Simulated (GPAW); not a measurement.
# KI: accuracy against cost in an optics calculation

Numerical settings are varied one series at a time, to find where the response of KI stops changing and what that costs.

Calculated with GPAW 26.7.0; DFT, PBE, plane-wave PAW (GPAW data sets), scalar-relativistic, RPA, optical limit.

## (1) Set-up

Symmetry: Fm-3m, No. 225, cubic system. Conventional cell: a = 7.066 Å, b = 7.066 Å, c = 7.066 Å, α = 90.00°, β = 90.00°, γ = 90.00°. Nearest to I lie 6 K at 3.53 Å. K has 6 I at 3.53 Å nearest. Farther neighbours and most contacts between anions are not listed.

## (2) Ground state

The self-consistent density comes first; it also tells whether there is a gap, which decides the occupations and the need for a Drude term.

Input file gs.py:

```python
from ase import Atoms
from ase.dft.bandgap import bandgap
from gpaw import GPAW, PW, FermiDirac

atoms = Atoms(['I', 'K'],
              cell=[[0.000000000000, 3.532775000000, 3.532775000000],
                    [3.532775000000, 0.000000000000, 3.532775000000],
                    [3.532775000000, 3.532775000000, 0.000000000000]],
              scaled_positions=[[0.500000000000, 0.500000000000, 0.500000000000],
                                [0.000000000000, 0.000000000000, 0.000000000000]],
              pbc=[True, True, True])
atoms.calc = GPAW(mode=PW(500), xc='PBE', kpts={'size': (6, 6, 6), 'gamma': True},
                  occupations=FermiDirac(0.05), maxiter=150, txt='gs.txt')
print('energy (eV)', atoms.get_potential_energy())
print('Fermi level (eV)', atoms.calc.get_fermi_level())
print('valence electrons', atoms.calc.get_number_of_electrons())
print('gap (eV)', bandgap(atoms.calc, output=None)[0])
print('direct gap (eV)', bandgap(atoms.calc, direct=True, output=None)[0])
atoms.calc.write('gs.gpw')
```

Run with:

```sh
$ OMP_NUM_THREADS=1 python gs.py
```

Numbers of over 12 decimals in the logs are rounded to 6 here.

Output:

```text
__  _  _
 | _ |_)|_||  |
 |__||  | ||/\| - 26.7.0

Versions:
  Python: 3.12.14
  ASE:    3.29.0
  Numpy:  2.5.5
  Scipy:  1.18.1
  Libxc:  7.0.0

Input parameters:
  mode=PW(ecut=500.0),
  kpts=MonkhorstPack(size=(6, 6, 6), gamma=True),
  maxiter=150,
  occupations=Occupations(name='fermi-dirac', width=0.05, fixmagmom=False),
  xc=XC(name='PBE')

Diagonalizing LCAO Hamiltonian
Converting LCAO to pw mode

[...]
|          1 |       -11.519 |     2.000 |
|          2 |       -11.519 |     2.000 |
[...]
|          7 |         0.472 |     2.000 |
|          8 |         4.449 |     0.000 |

Gap: 3.977 eV
Transition (v -> c):
  (s=0, k=0, n=7, [0.00, 0.00, 0.00]) -> (s=0, k=0, n=8, [0.00, 0.00, 0.00])
No difference between direct/indirect transitions

--- standard output ---
energy (eV) -5.722466
Fermi level (eV) 2.226913
valence electrons 16.0
gap (eV) 3.976871
direct gap (eV) 3.976871
[key lines of the parts left out:]
Converged in 9 steps
Free energy:      -5.722466
dipole moment: (-25.748971, -25.748971, -25.748971)  # |e|*Ang
```

It took 6.4 s on 1 thread of Arm Neoverse V2, shared host; peak memory 0.15 GiB.

There is a gap, 3.98 eV on this mesh (points off the mesh can give less), so no carriers' term is needed.

## (3) Bands for the response

The response needs many more empty bands than the density does.

Input file nscf.py:

```python
from ase.dft.bandgap import bandgap
from gpaw import GPAW, FermiDirac

calc = GPAW('gs.gpw').fixed_density(kpts={'size': (9, 9, 9), 'gamma': True}, nbands=82, convergence={'bands': 76},
                                    occupations=FermiDirac(0.001), txt='nscf.txt')
print('gap (eV)', bandgap(calc, output=None)[0])
print('direct gap (eV)', bandgap(calc, direct=True, output=None)[0])
print('top band over the Fermi level (eV)', min(calc.get_eigenvalues(kpt=k)[75] for k in range(len(calc.get_ibz_k_points()))) - calc.get_fermi_level())
calc.write('full.gpw', mode='all')
```

Run with:

```sh
$ OMP_NUM_THREADS=1 python nscf.py
```

Output:

```text
Diagonalizing LCAO Hamiltonian
Converting LCAO to pw mode
convergence criteria:
- Maximum integral of absolute [eigenst]ate change: 4e-08 eV^2 / valence electron
maximum number of iterations: 150

SCF iterations
|iter     |      energy | eigst |  dens |
|iter:   1||             | +4.17 |       |
|iter:   2||             | +2.96 |       |
|iter:   3||             | +1.94 |       |
[...]
|iter:  18||             | -7.10 |       |
|iter:  19||             | -7.38 |       |
|iter:  20||             | -7.59c|       |
SCF steps: 20
  __  _  _
 | _ |_)|_||  |
 |__||  | ||/\| - 26.7.0

Versions:
  Python: 3.12.14
  ASE:    3.29.0
  Numpy:  2.5.5
  Scipy:  1.18.1
  Libxc:  7.0.0

Input parameters:
  mode=PW(ecut=500.0),
  convergence={'bands': 76},
  gpts=array([27, 27, 27]),
  kpts=MonkhorstPack(size=(9, 9, 9), gamma=True),
  maxiter=150,
  nbands=82,
  occupations=Occupations(name='fermi-dirac', width=0.001, fixmagmom=False),
  parallel={},
  xc=XC(name='PBE')

--- standard output ---
gap (eV) 3.976871
direct gap (eV) 3.976871
top band over the Fermi level (eV) 43.269462
```

It took 3.6 min on 1 thread; peak memory 0.27 GiB.

## (4) Dielectric function, RPA

Local fields let the induced charge screen the field inside the cell, which as a rule lowers ε, most along directions where the density is uneven.

Input file df.py:

```python
from gpaw.response.df import DielectricFunction

df = DielectricFunction('full.gpw', frequencies={'type': 'nonlinear', 'domega0': 0.03, 'omega2': 8},
                        ecut=60,
                        eta=0.15,
                        nbands=76,
                        txt='df.txt')
for direction in ['x']:
    df.get_dielectric_function(xc='RPA', direction=direction, filename=f'df_{direction}.csv')
```

Run with:

```sh
$ OMP_NUM_THREADS=1 python df.py
```

Output:

```text
Using integrator: PointIntegrator
NonLinearFrequencyDescriptor(from 0.000 to 77.231 eV, 516 points)
Nonperiodic BCs:  [False False False]
Using integrator: PointIntegrator
NonLinearFrequencyDescriptor(from 0.000 to 77.231 eV, 516 points)
Nonperiodic BCs:  [False False False]

Calculating chi0 body with:
    Ground state adapter containing:
    Number of spins: 1
    Number of kpoints: 729
    Number of irreducible kpoints: 35
    Number of completely occupied states: 8
    Number of partially occupied states: 8

    Linear response parametrization:
    q_c: [0.0, 0.0, 0.0]
[...]
Calculating chi0 optical extensions with:
    Ground state adapter containing:
    Number of spins: 1
    Number of kpoints: 729
    Number of irreducible kpoints: 35
    Number of completely occupied states: 8
    Number of partially occupied states: 8

    Linear response parametrization:
    Number of frequency points: 516
    Planewave cutoff: 60.0
    Number of bands: 76
    Number of planewaves: 89
    Broadening (eta): 0.15
Integrating chi0 head and wings.

Symmetries of q_c:
    Direct symmetries (Uq -> q): 48
    Indirect symmetries (TUq -> q): 0
In total 48 allowed symmetries.

35 groups of equivalent kpoints. 95.198903% reduction.

Integral kind: spectral function wings
```

Wall time 19 s (1 thread); peak memory 0.41 GiB.

Values under the direct gap are tails of Lorentzian lines. The Im ε, E ∥ x by photon energy; read off at these points:

| photon energy (eV) | Im ε, E ∥ x |
| --- | --- |
| 0.00 | 0 |
| 0.50 | 0.00431 |
| 1.00 | 0.00897 |
| 1.50 | 0.0144 |
| 2.00 | 0.0213 |
| 2.50 | 0.0310 |
| 3.00 | 0.0465 |
| 3.50 | 0.0791 |
| 4.00 | 0.232 |
| 4.50 | 0.605 |
| 5.00 | 1.12 |
| 5.50 | 1.81 |
| 6.00 | 3.18 |
| 6.33 | 3.61 |
| 6.50 | 3.17 |
| 7.00 | 2.00 |
| 7.50 | 2.14 |
| 8.00 | 2.74 |
| 8.50 | 2.39 |
| 9.00 | 2.51 |
| 9.50 | 2.80 |
| 10.00 | 1.60 |
| 10.50 | 0.802 |
| 11.00 | 1.03 |
| 11.50 | 0.572 |
| 12.00 | 0.334 |
| 12.50 | 0.463 |
| 13.00 | 0.601 |
| 13.50 | 1.01 |
| 14.00 | 0.949 |
| 14.50 | 1.05 |

The most distinct maxima of the Im ε, E ∥ x lie at 6.33, 7.97, 9.48 and 14.49 eV, the highest at 6.33 eV. 

## (5) K-mesh of the sum at mesh points

A plain sum over mesh points converges slowly, because sharp features of the joint density of states are sampled at few places.

df.py, as its differences from that of step 4:

```diff
@@ -5,3 +5,3 @@
                         eta=0.15,
-                        nbands=76,
+                        nbands=50,
                         txt='df.txt')
```

Each run of this series follows a band step on its own mesh, and only the first axis is run.

| k-mesh of the sum at mesh points | electronic dielectric constant ε∞, mean over x, y and z (by symmetry where fewer were run) | against the last (%) | curve against the last (%) | time | memory (GiB) |
| --- | --- | --- | --- | --- | --- |
| 4×4×4 | 2.625 | +0.74 | 24.6 | 28 s | 0.39 |
| 5×5×5 | 2.608 | +0.07 | 16.6 | 33 s | 0.39 |
| 6×6×6 | 2.605 | -0.05 | 10.9 | 52 s | 0.4 |
| 9×9×9 | 2.606 | +0.00 | 0.0 | 3.9 min | 0.41 |

The curve's departure is the area between Im ε of a run and of the last, over the area under the last, as far as both reach. Times are for 1 thread of Arm Neoverse V2, shared host, the bands' step included.

The Im ε has structure finer than the step of the table below, so its rows give means over 0.5 eV, whole bins alone (the curve runs from 0 to 15.0 eV). Peaks (eV: height): 4×4×4 3.98: 0.798, 5.32: 2.72, 6.07: 4.11, 7.38: 3.16, 7.91: 2.96, 8.96: 4.10, 14.22: 1.75; 6×6×6 4.79: 1.19, 5.71: 3.13, 6.33: 3.64, 6.76: 3.23, 8.09: 2.94, 9.48: 2.99, 10.88: 1.22; 9×9×9 6.33: 3.61, 7.97: 2.75, 9.48: 2.80, 14.49: 1.06.

The runs together. Im ε against photon energy; means over each step:

| photon energy (eV) | 4×4×4 | 6×6×6 | 9×9×9 |
| --- | --- | --- | --- |
| 0.5 | 0.00458 | 0.00434 | 0.00433 |
| 1.0 | 0.00956 | 0.00903 | 0.00901 |
| 1.5 | 0.0155 | 0.0145 | 0.0145 |
| 2.0 | 0.0233 | 0.0215 | 0.0214 |
| 2.5 | 0.0350 | 0.0315 | 0.0312 |
| 3.0 | 0.0572 | 0.0481 | 0.0471 |
| 3.5 | 0.141 | 0.0917 | 0.0827 |
| 4.0 | 0.538 | 0.259 | 0.244 |
| 4.5 | 0.275 | 0.616 | 0.600 |
| 5.0 | 1.07 | 0.924 | 0.994 |
| 5.5 | 2.49 | 1.95 | 1.79 |
| 6.0 | 3.22 | 2.81 | 3.09 |
| 6.5 | 2.11 | 3.15 | 3.17 |
| 7.0 | 1.76 | 2.57 | 2.14 |
| 7.5 | 2.75 | 1.90 | 2.19 |
| 8.0 | 2.69 | 2.61 | 2.57 |
| 8.5 | 2.20 | 2.18 | 2.33 |
| 9.0 | 3.19 | 2.64 | 2.55 |
| 9.5 | 2.21 | 2.70 | 2.70 |
| 10.0 | 1.54 | 1.70 | 1.68 |
| 10.5 | 1.01 | 0.859 | 0.883 |
| 11.0 | 1.03 | 1.02 | 0.983 |
| 11.5 | 0.587 | 0.570 | 0.586 |
| 12.0 | 0.350 | 0.361 | 0.357 |
| 12.5 | 0.290 | 0.448 | 0.463 |
| 13.0 | 0.581 | 0.588 | 0.625 |
| 13.5 | 0.884 | 0.992 | 0.940 |
| 14.0 | 1.39 | 1.03 | 0.955 |
| 14.5 | 0.918 | 0.814 | 0.935 |

Even the cheapest run, 4×4×4, lies within 1 % of the last. The curve still moves by 11 % between the last two runs.

## (6) Number of bands

Each empty band adds transitions at higher energy and a little to the static response.

df.py, as its differences from that of step 5:

```diff
@@ -5,3 +5,3 @@
                         eta=0.15,
-                        nbands=50,
+                        nbands=13,
                         txt='df.txt')
```

The other runs of the series differ from it in this setting alone.

| number of bands | electronic dielectric constant ε∞, mean over x, y and z (by symmetry where fewer were run) | against the last (%) | time | memory (GiB) |
| --- | --- | --- | --- | --- |
| 13 bands | 2.446 | -6.14 | 3.7 min | 0.35 |
| 18 bands | 2.578 | -1.09 | 3.7 min | 0.36 |
| 28 bands | 2.597 | -0.33 | 3.7 min | 0.37 |
| 49 bands | 2.603 | -0.10 | 3.8 min | 0.4 |
| 76 bands | 2.606 | +0.00 | 3.9 min | 0.41 |

Times are for 1 thread of Arm Neoverse V2, shared host, the bands' step included.

The runs together. Im ε against photon energy; read off at these points:

| photon energy (eV) | 13 bands | 28 bands | 76 bands |
| --- | --- | --- | --- |
| 0.0 | 0 | 0 | 0 |
| 0.2 | 0.00171 | 0.00170 | 0.00171 |
| 0.4 | 0.00345 | 0.00341 | 0.00344 |
| 0.6 | 0.00522 | 0.00517 | 0.00521 |
| 0.8 | 0.00707 | 0.00700 | 0.00704 |
| 1.0 | 0.00901 | 0.00892 | 0.00897 |
| 1.2 | 0.0111 | 0.0110 | 0.0110 |
| 1.4 | 0.0133 | 0.0132 | 0.0132 |
| 1.6 | 0.0157 | 0.0156 | 0.0157 |
| 1.8 | 0.0184 | 0.0182 | 0.0183 |
| 2.0 | 0.0214 | 0.0212 | 0.0213 |
| 2.2 | 0.0248 | 0.0246 | 0.0248 |
| 2.4 | 0.0288 | 0.0286 | 0.0287 |
| 2.6 | 0.0335 | 0.0333 | 0.0335 |
| 2.8 | 0.0393 | 0.0390 | 0.0392 |
| 3.0 | 0.0465 | 0.0462 | 0.0465 |
| 3.2 | 0.0560 | 0.0558 | 0.0561 |
| 3.4 | 0.0695 | 0.0693 | 0.0697 |
| 3.6 | 0.0913 | 0.0912 | 0.0917 |
| 3.8 | 0.138 | 0.138 | 0.138 |

From 28 bands on, the result stays within 1 % of the last run, at 96 % of its time.

## (7) Local-field cutoff

This series holds local fields. The dielectric matrix grows with this cutoff, and its cost grows faster.

Input file df.py:

```python
from gpaw.response.df import DielectricFunction

df = DielectricFunction('full.gpw', frequencies={'type': 'nonlinear', 'domega0': 0.03, 'omega2': 8},
                        ecut=10,
                        eta=0.15,
                        nbands=76,
                        txt='df.txt')
for direction in ['x']:
    df.get_dielectric_function(xc='RPA', direction=direction, filename=f'df_{direction}.csv')
```

The other runs of the series differ from it in this setting alone.

| local-field cutoff | electronic dielectric constant ε∞, mean over x, y and z (by symmetry where fewer were run) | against the last (%) | main peak (eV) | curve against the last (%) | time | memory (GiB) |
| --- | --- | --- | --- | --- | --- | --- |
| 10 eV | 2.965 | +13.89 | 6.19 | 29.0 | 3.8 min | 0.23 |
| 20 eV | 2.688 | +3.23 | 6.26 | 9.4 | 3.8 min | 0.24 |
| 40 eV | 2.617 | +0.50 | 6.31 | 1.3 | 3.9 min | 0.31 |
| 60 eV | 2.606 | +0.08 | 6.31 | 0.5 | 3.9 min | 0.41 |
| 100 eV | 2.604 | +0.01 | 6.31 | 0.0 | 4 min | 1 |
| 150 eV | 2.604 | +0.00 | 6.31 | 0.0 | 4.4 min | 2.9 |

Times are for 1 thread of Arm Neoverse V2, shared host, the bands' step included.

The runs together. Table of Im ε by photon energy; read off at these points:

| photon energy (eV) | 10 eV | 60 eV | 150 eV |
| --- | --- | --- | --- |
| 0.00 | 0 | 0 | 0 |
| 0.50 | 0.00526 | 0.00431 | 0.00430 |
| 1.00 | 0.0109 | 0.00897 | 0.00896 |
| 1.50 | 0.0176 | 0.0144 | 0.0144 |
| 2.00 | 0.0259 | 0.0213 | 0.0213 |
| 2.50 | 0.0376 | 0.0310 | 0.0309 |
| 3.00 | 0.0561 | 0.0465 | 0.0464 |
| 3.50 | 0.0944 | 0.0791 | 0.0788 |
| 4.00 | 0.266 | 0.232 | 0.230 |
| 4.50 | 0.685 | 0.605 | 0.602 |
| 5.00 | 1.33 | 1.12 | 1.11 |
| 5.50 | 2.46 | 1.81 | 1.79 |
| 6.00 | 4.07 | 3.18 | 3.17 |
| 6.18 | 4.22 | 3.49 | 3.49 |
| 6.33 | 4.04 | 3.61 | 3.62 |
| 6.50 | 3.40 | 3.17 | 3.18 |
| 7.00 | 2.22 | 2.00 | 2.01 |
| 7.50 | 2.58 | 2.14 | 2.14 |
| 8.00 | 3.48 | 2.74 | 2.73 |
| 8.50 | 3.10 | 2.39 | 2.37 |
| 9.00 | 3.23 | 2.51 | 2.49 |
| 9.22 | 3.46 | 2.77 | 2.76 |
| 9.50 | 3.02 | 2.80 | 2.80 |
| 10.00 | 1.41 | 1.60 | 1.63 |
| 10.50 | 1.00 | 0.802 | 0.805 |
| 10.88 | 1.48 | 1.07 | 1.07 |
| 11.00 | 1.39 | 1.03 | 1.02 |
| 11.50 | 0.828 | 0.572 | 0.572 |
| 12.00 | 0.614 | 0.334 | 0.335 |
| 12.50 | 1.20 | 0.463 | 0.460 |
| 13.00 | 1.42 | 0.601 | 0.596 |
| 13.50 | 1.98 | 1.01 | 1.00 |
| 14.00 | 1.43 | 0.949 | 0.943 |
| 14.50 | 0.977 | 1.05 | 1.06 |

From 40 eV on, the result stays within 1 % of the last run, at 87 % of its time. The whole curve is within 5 % from 40 eV on.

## (8) Outcome

| Property | Result |
| --- | --- |
| k-mesh of the sum at mesh points | 4×4×4 (2.625, 28 s) |
| number of bands | 28 bands (2.597, 3.7 min) |
| local-field cutoff | 40 eV (2.617, 3.9 min) |

Settings that hold the static response within 1 %: local-field cutoff: 40 eV; number of bands: 28 bands; k-mesh of the sum at mesh points: 4×4×4. The static response is most sensitive to the local-field cutoff, where the cheapest run is off by 13.9 %. For the whole curve within 5 %: local-field cutoff: 40 eV. Converging each setting alone doesn't prove that they hold together. Convergence concerns the numerics only. Excitons and phonon-assisted transitions are missing; PBE gaps are as a rule too small, which pulls the onset down and ε∞ up. Spin-orbit coupling is left out although heavy atoms are present. The sum runs over mesh points, so small or evenly spaced maxima can still be ripples of the mesh.

[Machine, clock and banner lines and Python warnings are left out of the logs.]

[Logs are printed without paths, hosts, clocks, repeated set-up lines and the standing remarks that a program may print on its own settings, such as how far it seeks lower states.]

[Hosts, paths, dates, database ids (printed as entryN), source tags and the programs' standing remarks are cut or masked in the printed files.]
